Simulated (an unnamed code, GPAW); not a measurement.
## Optical response of a layer of PdS2 (model structure)

Aim: how much light one layer of PdS2 (model structure) absorbs, and at which energies. The structure is a model built here, which may or may not match a known phase. The cell is first relaxed with the unnamed code.

Calculated with GPAW 26.7.0; DFT, PBE, plane-wave PAW (GPAW data sets), scalar-relativistic, RPA, optical limit.

## (1) The structure

The cell holds 3 atoms: 1 Pd and 2 S. Cell: a = 3.447 Å, b = 3.447 Å, c = 28.711 Å, α = 90.0°, β = 90.0°, γ = 60.0°. All Ni replaced by Pd in a single layer of NiS2. Vacuum lies along c. The height across the vacuum is the one that the program set for its solve, not the one typed.

## (2) Relaxation

The structure was built or cut out here, so it is relaxed before any spectrum is computed.

This step: DFT, PBE, plane-wave PAW, default files, scalar-relativistic, relaxation (unnamed code).

Input file input.yaml:

```yaml
crystal:
  lattice:
    - [3.4473989406, 5.8e-09, 0.0]
    - [1.7236994653, 2.9855350624, 0.0]
    - [0.0, 0.0, 18.36015207]
  atoms:
    - { symbol: Pd, position: [0.3333333333, 0.3333333333, 0.5] }
    - { symbol: S, position: [0.0, 0.0, 0.56687165] }
    - { symbol: S, position: [0.6666666667, 0.6666666667, 0.43312835] }
  periodic: [true, true, false]
kpoints:
  mp_grid: { grid: [8, 8, 1] }
scf:
  occupations: { method: fermi_dirac, width: 0.05 }
hamiltonian:
  xc: pbe
output:
  forces: true
  stress: true
  write_density: true
  write_potential: true
  elf: true
  volumetric_format: npy
relax:
  f_tol: 0.02
  max_steps: 50
  cell: {}
```

On the command line:

```
$ dft run input.yaml --threads 1 --pin off --max-ram 4096MiB --backend cpu --events-out ev --progress --plain --runs-dir out
```

Numbers of over 12 decimals in the logs are rounded to 6 here.

Log:

```text
Warning: crystal.periodic: the lattice vector that does not repeat stood 0.000° off the slab's normal, 18.360 Å along it as the deck builds it. The run solves the slab on a vector along the normal, 28.711 Å long, with every atom where it was (on the deck's vector they left 15.90 Å outside them, and the widest stretch free of ions among them is 1.23 Å). A fractional position that the run reports is one of the run's ce [...]
crystal.periodic: the lattice vector that does not repeat stood 0.000° off the slab's normal, 18.360 Å along it as the deck builds it. The run solves the slab on a vector along the normal, 28.711 Å long, with every atom where it was (on the deck's vector they left 15.90 Å outside them, and the widest stretch free of ions among them is 1.23 Å). A fractional position that the run reports is one of the run's cell, which [...]
Engine: dft, aarch64-unknown-linux-gnu
Pseudopotentials: kind: paw
Pseudopotential: Pd, paw, valence charge 18, recommended cutoff 420 eV (normal), Pd.paw
Pseudopotential: S, paw, valence charge 6, recommended cutoff 420 eV (normal), S.paw
Functional definition: PBE
  parameter kappa = 0.804
  parameter beta = 0.066725
  exchange = pbe_x(kappa = kappa, mu = beta*pi^2/3)
  correlation = pbe_c(beta = beta)
Crystal: 3 atoms, lattice volume = 295.504 Å³
Basis set: ecut = 420 eV, 5723 PW (Γ), exchange–correlation on 48×48×384 points (8 copies of the dense FFT grid, shifted against one another)
Bands: 19, of which v1, the nominal top of the filled ones, is band 15 counted from 1 (14 counted from 0)
Symmetry: 12 space group operations
Space group: P-3m1 (ITA 164), of the structure as read, at distance tolerance 6.7e-5 Å
k-points: 10 of 64
Non-local potential: Pd, projectors of the file, l = 0: 2, l = 1: 2, l = 2: 2, l = 3: 1
Non-local potential: S, projectors of the file, l = 0: 2, l = 1: 2, l = 2: 2
PAW form: soft (Blöchl's): semilocal exchange-correlation on the pseudo side does not see the compensation charge
PAW one-centre angular grid: Pd, 590 points (default); XC on 64 Gauss nodes
PAW one-centre angular grid: S, 110 points (default); XC on 64 Gauss nodes
Initial density: superposition of atomic densities (neutral atoms: chi_scale 0, normalization atom), corrected by the library's trained network
Initial wavefunctions: pseudopotential atomic-orbital guess
Functional: x = pbe(κ = 0.804, μ = 0.219515), c = pbe(β = 0.066725)
SCF iter   1: F=—  HF=-8777.392342 eV  |F-HF|=—  |Δ(HF+E_count)|=         —  Δρ=1.30e-3  dr2=3.26e-3  ethr=1.77e-3  ⟨swp⟩=14.5  Hψ=1838  notcnv=0
preconditioner: auto → none  [insulator: Δε(μ)=1.304 eV  Ē_g=9.331 eV  σ=0.050 eV  W_gap=1.00  n_scr=16 (ndim 8)  ℏωp=10.1 eV  f_vac=0.782  D(μ)=0.00/eV (n_scr^D=0)  ε∞_Penn≈2.2]
SCF iter   2: F=—  HF=-8777.393078 eV  |F-HF|=—  |Δ(HF+E_count)|=   7.36e-4  Δρ=5.67e-4  dr2=8.20e-4  ethr=1.09e-5  ⟨swp⟩=3.1  Hψ=562  notcnv=0
SCF iter   3: F=—  HF=-8777.393831 eV  |F-HF|=—  |Δ(HF+E_count)|=   7.53e-4  Δρ=7.61e-4  dr2=2.93e-3  ethr=2.73e-6  ⟨swp⟩=3.6  Hψ=459  notcnv=0  recentre
SCF iter   4: F=—  HF=-8777.393387 eV  |F-HF|=—  |Δ(HF+E_count)|=   4.44e-4  Δρ=1.15e-4  dr2=2.23e-5  ethr=2.73e-6  ⟨swp⟩=2.1  Hψ=289  notcnv=0
SCF iter   5: F=—  HF=-8777.393372 eV  |F-HF|=—  |Δ(HF+E_count)|=   1.48e-5  Δρ=5.67e-5  dr2=4.18e-6  ethr=7.43e-8  ⟨swp⟩=3.5  Hψ=438  notcnv=0
SCF iter   6: F=—  HF=-8777.393383 eV  |F-HF|=—  |Δ(HF+E_count)|=   1.06e-5  Δρ=1.57e-5  dr2=4.13e-7  ethr=1.39e-8  ⟨swp⟩=3.3  Hψ=401  notcnv=0
SCF iter   7: F=-8777.393384 eV  HF=-8777.393384 eV  |F-HF|=1.86e-8  |Δ(HF+E_count)|=   1.14e-6  Δρ=3.87e-6  dr2=4.47e-8  ethr=3.33e-10  ⟨swp⟩=14.7  Hψ=1881  notcnv=0
SCF 1 converged in 7 iterations: F = -8777.393384 eV  dr2 = 4.47e-8
  greatest PAW one-centre occupation: 0.999 electrons in one spin orbital (limit 2), on the Pd atom at site 0 (counted from 0), in its partial waves of l = 0
relax step   1: F+E_penalty+E_count = -8777.39338385 eV  Δ(F+E_penalty+E_count) = +0.000e0 eV  max|allowed force component| = 8.936e-1 eV/Å  Δτ_max = 0.0000 Å  P = +5.747 N/m  Ω = 295.504 Å³  fix = [c, alpha, beta]  reactions: c +0.000 N/m  (7 SCF iters, dr2 threshold 1.00e-7 eV, accepted)
Crystal: 3 atoms, lattice volume = 307.408 Å³
Basis set: ecut = 420 eV, 5945 PW (Γ), exchange–correlation on 48×48×384 points (8 copies of the dense FFT grid, shifted against one another)
Initial density: handed on by an earlier stage of this run
Initial wavefunctions: those handed on with the density
iter 1 solved again at ethr=2.37e-4 eV; its pass at ethr=3.10e-3 eV (dr2=7.10e-2 eV) is discarded
SCF iter   1: F=—  HF=-8777.516393 eV  |F-HF|=—  |Δ(HF+E_count)|=         —  Δρ=3.79e-3  dr2=7.16e-2  ethr=2.37e-4  ⟨swp⟩=2.2  Hψ=1616  notcnv=0
preconditioner: auto → none  [insulator: Δε(μ)=1.162 eV  Ē_g=9.063 eV  σ=0.050 eV  W_gap=1.00  n_scr=16 (ndim 8)  ℏωp=9.9 eV  f_vac=0.782  D(μ)=0.00/eV (n_scr^D=0)  ε∞_Penn≈2.2]
SCF iter   2: F=—  HF=-8777.543459 eV  |F-HF|=—  |Δ(HF+E_count)|=   2.71e-2  Δρ=7.18e-3  dr2=2.50e-1  ethr=2.37e-4  ⟨swp⟩=3.5  Hψ=431  notcnv=0  recentre
SCF iter   3: F=—  HF=-8777.504335 eV  |F-HF|=—  |Δ(HF+E_count)|=   3.91e-2  Δρ=9.58e-4  dr2=2.17e-3  ethr=2.37e-4  ⟨swp⟩=3.7  Hψ=475  notcnv=0
SCF iter   4: F=—  HF=-8777.504415 eV  |F-HF|=—  |Δ(HF+E_count)|=   7.99e-5  Δρ=2.35e-4  dr2=1.00e-4  ethr=7.25e-6  ⟨swp⟩=3.0  Hψ=398  notcnv=0
SCF iter   5: F=—  HF=-8777.504399 eV  |F-HF|=—  |Δ(HF+E_count)|=   1.62e-5  Δρ=9.12e-5  dr2=9.31e-6  ethr=3.35e-7  ⟨swp⟩=3.3  Hψ=431  notcnv=0
SCF iter   6: F=—  HF=-8777.504405 eV  |F-HF|=—  |Δ(HF+E_count)|=   6.16e-6  Δρ=3.31e-5  dr2=3.76e-6  ethr=3.10e-8  ⟨swp⟩=3.4  Hψ=419  notcnv=0
SCF iter   7: F=-8777.504405 eV  HF=-8777.504405 eV  |F-HF|=8.29e-9  |Δ(HF+E_count)|=   2.16e-7  Δρ=5.27e-6  dr2=4.60e-8  ethr=1.00e-9  ⟨swp⟩=13.1  Hψ=2006  notcnv=0
SCF 2 converged in 7 iterations: F = -8777.504405 eV  dr2 = 4.60e-8
relax step   2: F+E_penalty+E_count = -8777.50440460 eV  Δ(F+E_penalty+E_count) = -1.110e-1 eV  max|allowed force component| = 8.202e-2 eV/Å  Δτ_max = 0.0264 Å  P = +1.149 N/m  Ω = 307.408 Å³  energy of the carried Pulay correction = -4.361e-4 eV  fix = [c, alpha, beta]  reactions: c +0.000 N/m  (7 SCF iters, dr2 threshold 3.00e-7 eV, accepted)
Crystal: 3 atoms, lattice volume = 313.018 Å³
Basis set: ecut = 420 eV, 6077 PW (Γ), exchange–correlation on 48×48×384 points (8 copies of the dense FFT grid, shifted against one another)
iter 1 solved again at ethr=3.39e-5 eV; its pass at ethr=3.10e-3 eV (dr2=1.02e-2 eV) is discarded
SCF iter   1: F=—  HF=-8777.512458 eV  |F-HF|=—  |Δ(HF+E_count)|=         —  Δρ=1.56e-3  dr2=1.08e-2  ethr=3.39e-5  ⟨swp⟩=2.4  Hψ=1503  notcnv=0
preconditioner: auto → none  [insulator: Δε(μ)=1.223 eV  Ē_g=8.985 eV  σ=0.050 eV  W_gap=1.00  n_scr=16 (ndim 8)  ℏωp=9.8 eV  f_vac=0.783  D(μ)=0.00/eV (n_scr^D=0)  ε∞_Penn≈2.2]
SCF iter   2: F=—  HF=-8777.516872 eV  |F-HF|=—  |Δ(HF+E_count)|=   4.41e-3  Δρ=2.83e-3  dr2=3.86e-2  ethr=3.39e-5  ⟨swp⟩=3.1  Hψ=443  notcnv=0  recentre
SCF iter   3: F=—  HF=-8777.510804 eV  |F-HF|=—  |Δ(HF+E_count)|=   6.07e-3  Δρ=4.77e-4  dr2=3.97e-4  ethr=3.39e-5  ⟨swp⟩=3.5  Hψ=415  notcnv=0
SCF iter   4: F=—  HF=-8777.510812 eV  |F-HF|=—  |Δ(HF+E_count)|=   7.99e-6  Δρ=1.22e-4  dr2=4.80e-5  ethr=1.32e-6  ⟨swp⟩=2.2  Hψ=404  notcnv=0
SCF iter   5: F=—  HF=-8777.510805 eV  |F-HF|=—  |Δ(HF+E_count)|=   7.32e-6  Δρ=5.39e-5  dr2=4.38e-6  ethr=1.60e-7  ⟨swp⟩=3.3  Hψ=371  notcnv=0
SCF iter   6: F=—  HF=-8777.510805 eV  |F-HF|=—  |Δ(HF+E_count)|=   2.79e-7  Δρ=3.43e-5  dr2=2.29e-6  ethr=1.46e-8  ⟨swp⟩=3.0  Hψ=418  notcnv=0
SCF iter   7: F=-8777.510804 eV  HF=-8777.510804 eV  |F-HF|=2.12e-7  |Δ(HF+E_count)|=   5.78e-7  Δρ=1.11e-5  dr2=2.36e-7  ethr=1.00e-9  ⟨swp⟩=12.9  Hψ=2173  notcnv=0
SCF 3 converged in 7 iterations: F = -8777.510804 eV  dr2 = 2.36e-7
relax step   3: F+E_penalty+E_count = -8777.51080376 eV  Δ(F+E_penalty+E_count) = -6.399e-3 eV  max|allowed force component| = 1.581e-2 eV/Å  Δτ_max = 0.0124 Å  P = +0.143 N/m  Ω = 313.018 Å³  energy of the carried Pulay correction = -6.358e-4 eV  fix = [c, alpha, beta]  reactions: c +0.000 N/m  (7 SCF iters, dr2 threshold 3.00e-7 eV, accepted)
[...]
relax step   4: F+E_penalty+E_count = -8777.51087447 eV  Δ(F+E_penalty+E_count) = -7.071e-5 eV  max|allowed force component| = 7.420e-4 eV/Å  Δτ_max = 0.0007 Å  P = +0.004 N/m  Ω = 313.689 Å³  energy of the carried Pulay correction = -6.594e-4 eV  fix = [c, alpha, beta]  reactions: c +0.000 N/m  (5 SCF iters, dr2 threshold 3.27e-8 eV, accepted)
Initial wavefunctions: pseudopotential atomic-orbital guess (no wavefunctions were taken with the density)
iter 1 solved again at ethr=7.12e-7 eV; its pass at ethr=3.10e-3 eV (dr2=2.14e-4 eV) is discarded
SCF iter   1: F=—  HF=-8777.510001 eV  |F-HF|=—  |Δ(HF+E_count)|=         —  Δρ=9.22e-5  dr2=9.86e-7  ethr=7.12e-7  ⟨swp⟩=4.3  Hψ=2419  notcnv=0
preconditioner: auto → none  [insulator: Δε(μ)=1.253 eV  Ē_g=8.957 eV  σ=0.050 eV  W_gap=1.00  n_scr=16 (ndim 8)  ℏωp=9.8 eV  f_vac=0.783  D(μ)=0.00/eV (n_scr^D=0)  ε∞_Penn≈2.2]
SCF iter   2: F=—  HF=-8777.510990 eV  |F-HF|=—  |Δ(HF+E_count)|=   9.89e-4  Δρ=4.58e-5  dr2=2.76e-7  ethr=3.29e-9  ⟨swp⟩=4.1  Hψ=547  notcnv=0
SCF iter   3: F=—  HF=-8777.511421 eV  |F-HF|=—  |Δ(HF+E_count)|=   4.31e-4  Δρ=1.89e-5  dr2=1.56e-6  ethr=9.20e-10  ⟨swp⟩=3.8  Hψ=457  notcnv=0  recentre
SCF iter   4: F=—  HF=-8777.511430 eV  |F-HF|=—  |Δ(HF+E_count)|=   8.34e-6  Δρ=5.42e-6  dr2=7.89e-9  ethr=9.20e-10  ⟨swp⟩=3.1  Hψ=402  notcnv=0
SCF iter   5: F=—  HF=-8777.511445 eV  |F-HF|=—  |Δ(HF+E_count)|=   1.54e-5  Δρ=1.31e-6  dr2=6.84e-10  ethr=2.63e-11  ⟨swp⟩=3.7  Hψ=400  notcnv=0
SCF iter   6: F=—  HF=-8777.511447 eV  |F-HF|=—  |Δ(HF+E_count)|=   2.21e-6  Δρ=8.96e-8  dr2=2.93e-11  ethr=2.28e-12  ⟨swp⟩=3.3  Hψ=402  notcnv=0
SCF iter   7: F=-8777.511447 eV  HF=-8777.511447 eV  |F-HF|=4.23e-9  |Δ(HF+E_count)|=   5.60e-9  Δρ=3.01e-8  dr2=6.24e-12  ethr=1.00e-12  ⟨swp⟩=15.6  Hψ=1425  notcnv=0
SCF 5 converged in 7 iterations: F = -8777.511447 eV  dr2 = 6.24e-12
relax step   5: F+E_penalty+E_count = -8777.51144710 eV  Δ(F+E_penalty+E_count) = -5.726e-4 eV  max|allowed force component| = 3.725e-4 eV/Å  Δτ_max = 0.0000 Å  P = +0.002 N/m  Ω = 313.689 Å³  fix = [c, alpha, beta]  reactions: c +0.000 N/m  stress off target by 2.35e-3 N/m on what of the cell is left free  SCF on the basis re-selected at this cell (its energy is not comparable with the rows above)  (7 SCF iters)
basis re-selected at this cell: Δ(F+E_penalty+E_count) = -5.726e-4 eV, ΔP = -0.002 N/m vs the last step (what re-selecting the basis moved, of the pressure what is left beyond the Pulay correction that the steps carried, after the strain that the cell walked since its last selection, with what the two solves' SCF thresholds leave and, on support functions, any second-order correction that the steps lacked; it is no m [...]
SCF converged after 7 iterations
Free energy (F): -8777.511447 eV
Harris-Foulkes:  -8777.511447 eV  (|F-HF|=4.23e-9)
Internal energy: -8777.511446 eV  (E = F + TS)
E sigma→0 (E₀):  -8777.511447 eV
Entropy (-TS):   -0.000001 eV (-0.000 meV/atom)
Fermi energy:    -5.724871 eV
--- Per-component energies (eV) ---
  E_band       = -763.916666
  E_kinetic    = 722.142825
  E_local      = -48330.622842  (includes V_loc(G=0)·N_el)
  E_nonlocal   = 272.202803
  E_hartree    = 23646.670017
  E_xc         = -361.524598
  E_vxc        = -384.691948  (∫ρ·V_xc dr)
  E_paw        = -4948.799398  (= ΣΔE_a)
  E_vpaw       = -336.288253  (= ΣTr[D̂ρ^β])
  E_aug_tail   = 0.000213  (compensation charges beyond the density's cutoff)
  E_ewald      = 20222.419534
  E_smearing   = -0.000001  (= −TS)
  E_closure    = -0.000000  (closes the sum)
  Σ components = -8777.511447   (vs F -8777.511447, Δ=0.00e0)
--- Forces (eV/Å), atoms counted from 1 ---
  atom   1  Pd     0.00000000     0.00000000     0.00000000
  atom   2  S     -0.00000000     0.00000000     0.00037254
  atom   3  S      0.00000000    -0.00000000    -0.00037254
  max |Σ_I F_I| component: 0.00e0 eV/Å
--- 2D stress c σ (N/m, compression-positive) ---
        0.002346      -0.000000      -0.000000
       -0.000000       0.002346      -0.000000
       -0.000000      -0.000000       0.000000
  P = ½ c Tr σ = 0.0023 N/m
--- Band table (eV; the first three rows and the last of 10) ---
  k-point 0: bands = [... 11 lower, -7.2502, -6.8774, -6.3580, -6.3580, -3.7879, -3.7879, -0.7182, -0.4360]
  k-point 1: bands = [... 11 lower, -7.6280, -6.6389, -6.5048, -6.3918, -4.4921, -3.9566, -0.3794, -0.1854]
  k-point 2: bands = [... 11 lower, -8.1710, -6.9959, -6.7375, -6.5350, -5.1052, -4.1088, 0.1792, 0.4826]
  k-point 9: bands = [... 11 lower, -8.8549, -8.4471, -7.4591, -7.2741, -4.8438, -4.5674, 1.2756, 2.3365]
  the weakly bound empty levels are not read free of the cell's end (no_gap_told)
--- Relaxed structure (4 steps of the walk, 4 accepted, 1 SCFs on fresh bases) ---
  F+E_penalty+E_count = -8777.51144710 eV   max|allowed force component| = 3.725e-4 eV/Å   (the final SCF, on the basis selected at the relaxed cell)
  cell:  # Å, volume = 313.6895 Å³
    - [3.551892, 5.962151958129603e-9, 0]
    - [1.775946, 3.076029, 0]
    - [0, 0, 28.711095]
  atoms:
    - { symbol: Pd, position: [0.333333, 0.333333, 0.319740] }
    - { symbol: S, position: [0, 0, 0.362967] }
    - { symbol: S, position: [0.666667, 0.666667, 0.276513] }
```

Elapsed: 18 s, on 1 thread of Arm Neoverse V2, shared host; peak memory 0.46 GiB.

With the open boundary the program solves in a cell lengthened to 28.7 Å along the normal; volumes below are of that cell.

Step by step:

```
step  energy less that of the first step (eV)  largest force component (eV/Å)  volume (Å³)
   1                                   0.0000                          0.8936       295.50
   2                                  -0.1110                          0.0820       307.41
   3                                  -0.1174                          0.0158       313.02
   4                                  -0.1175                          0.0007       313.69
  5*                                  -0.1181                          0.0004       313.69
```

Relaxation steps marked * repeat the geometry before them on a plane-wave basis chosen anew for their cell, so energy and pressure can jump there.

The run keeps the 12 symmetry operations that it works with, so distortions that break them were not tested.

```
cell as run  before  after  change
      a (Å)   3.447  3.552  +3.0 %
      b (Å)   3.447  3.552  +3.0 %
```

The atoms that moved most (Å, along periodic axes as changes of fractional coordinates times the final cell, across vacuum about the mean position):

```
atom     dx     dy      dz  length
  S2  0.000  0.000   0.013   0.013
  S3  0.000  0.000  -0.013   0.013
```

The relaxed structure:

```cif
data_structure
_symmetry_space_group_name_H-M 'P 1'
_symmetry_Int_Tables_number 1
_cell_length_a 3.5519
_cell_length_b 3.5519
_cell_length_c 28.7111
_cell_angle_alpha 90.000
_cell_angle_beta 90.000
_cell_angle_gamma 60.000
_cell_volume 313.69
loop_
_atom_site_label
_atom_site_type_symbol
_atom_site_fract_x
_atom_site_fract_y
_atom_site_fract_z
_atom_site_occupancy
Pd1 Pd 0.33333 0.33333 0.31974 1
S2 S 0.00000 0.00000 0.36297 1
S3 S 0.66667 0.66667 0.27651 1
```

The relaxation ends with a largest force component of 3.7e-4 eV/Å.

[end of part 1 of 2]

[Machine, clock and banner lines and Python warnings are left out of the logs.]

[Logs are printed without paths, hosts, clocks, repeated set-up lines and the standing remarks that a program may print on its own settings, such as how far it seeks lower states.]

[Hosts, paths, dates, database ids (printed as entryN), source tags and the programs' standing remarks are cut or masked in the printed files.]
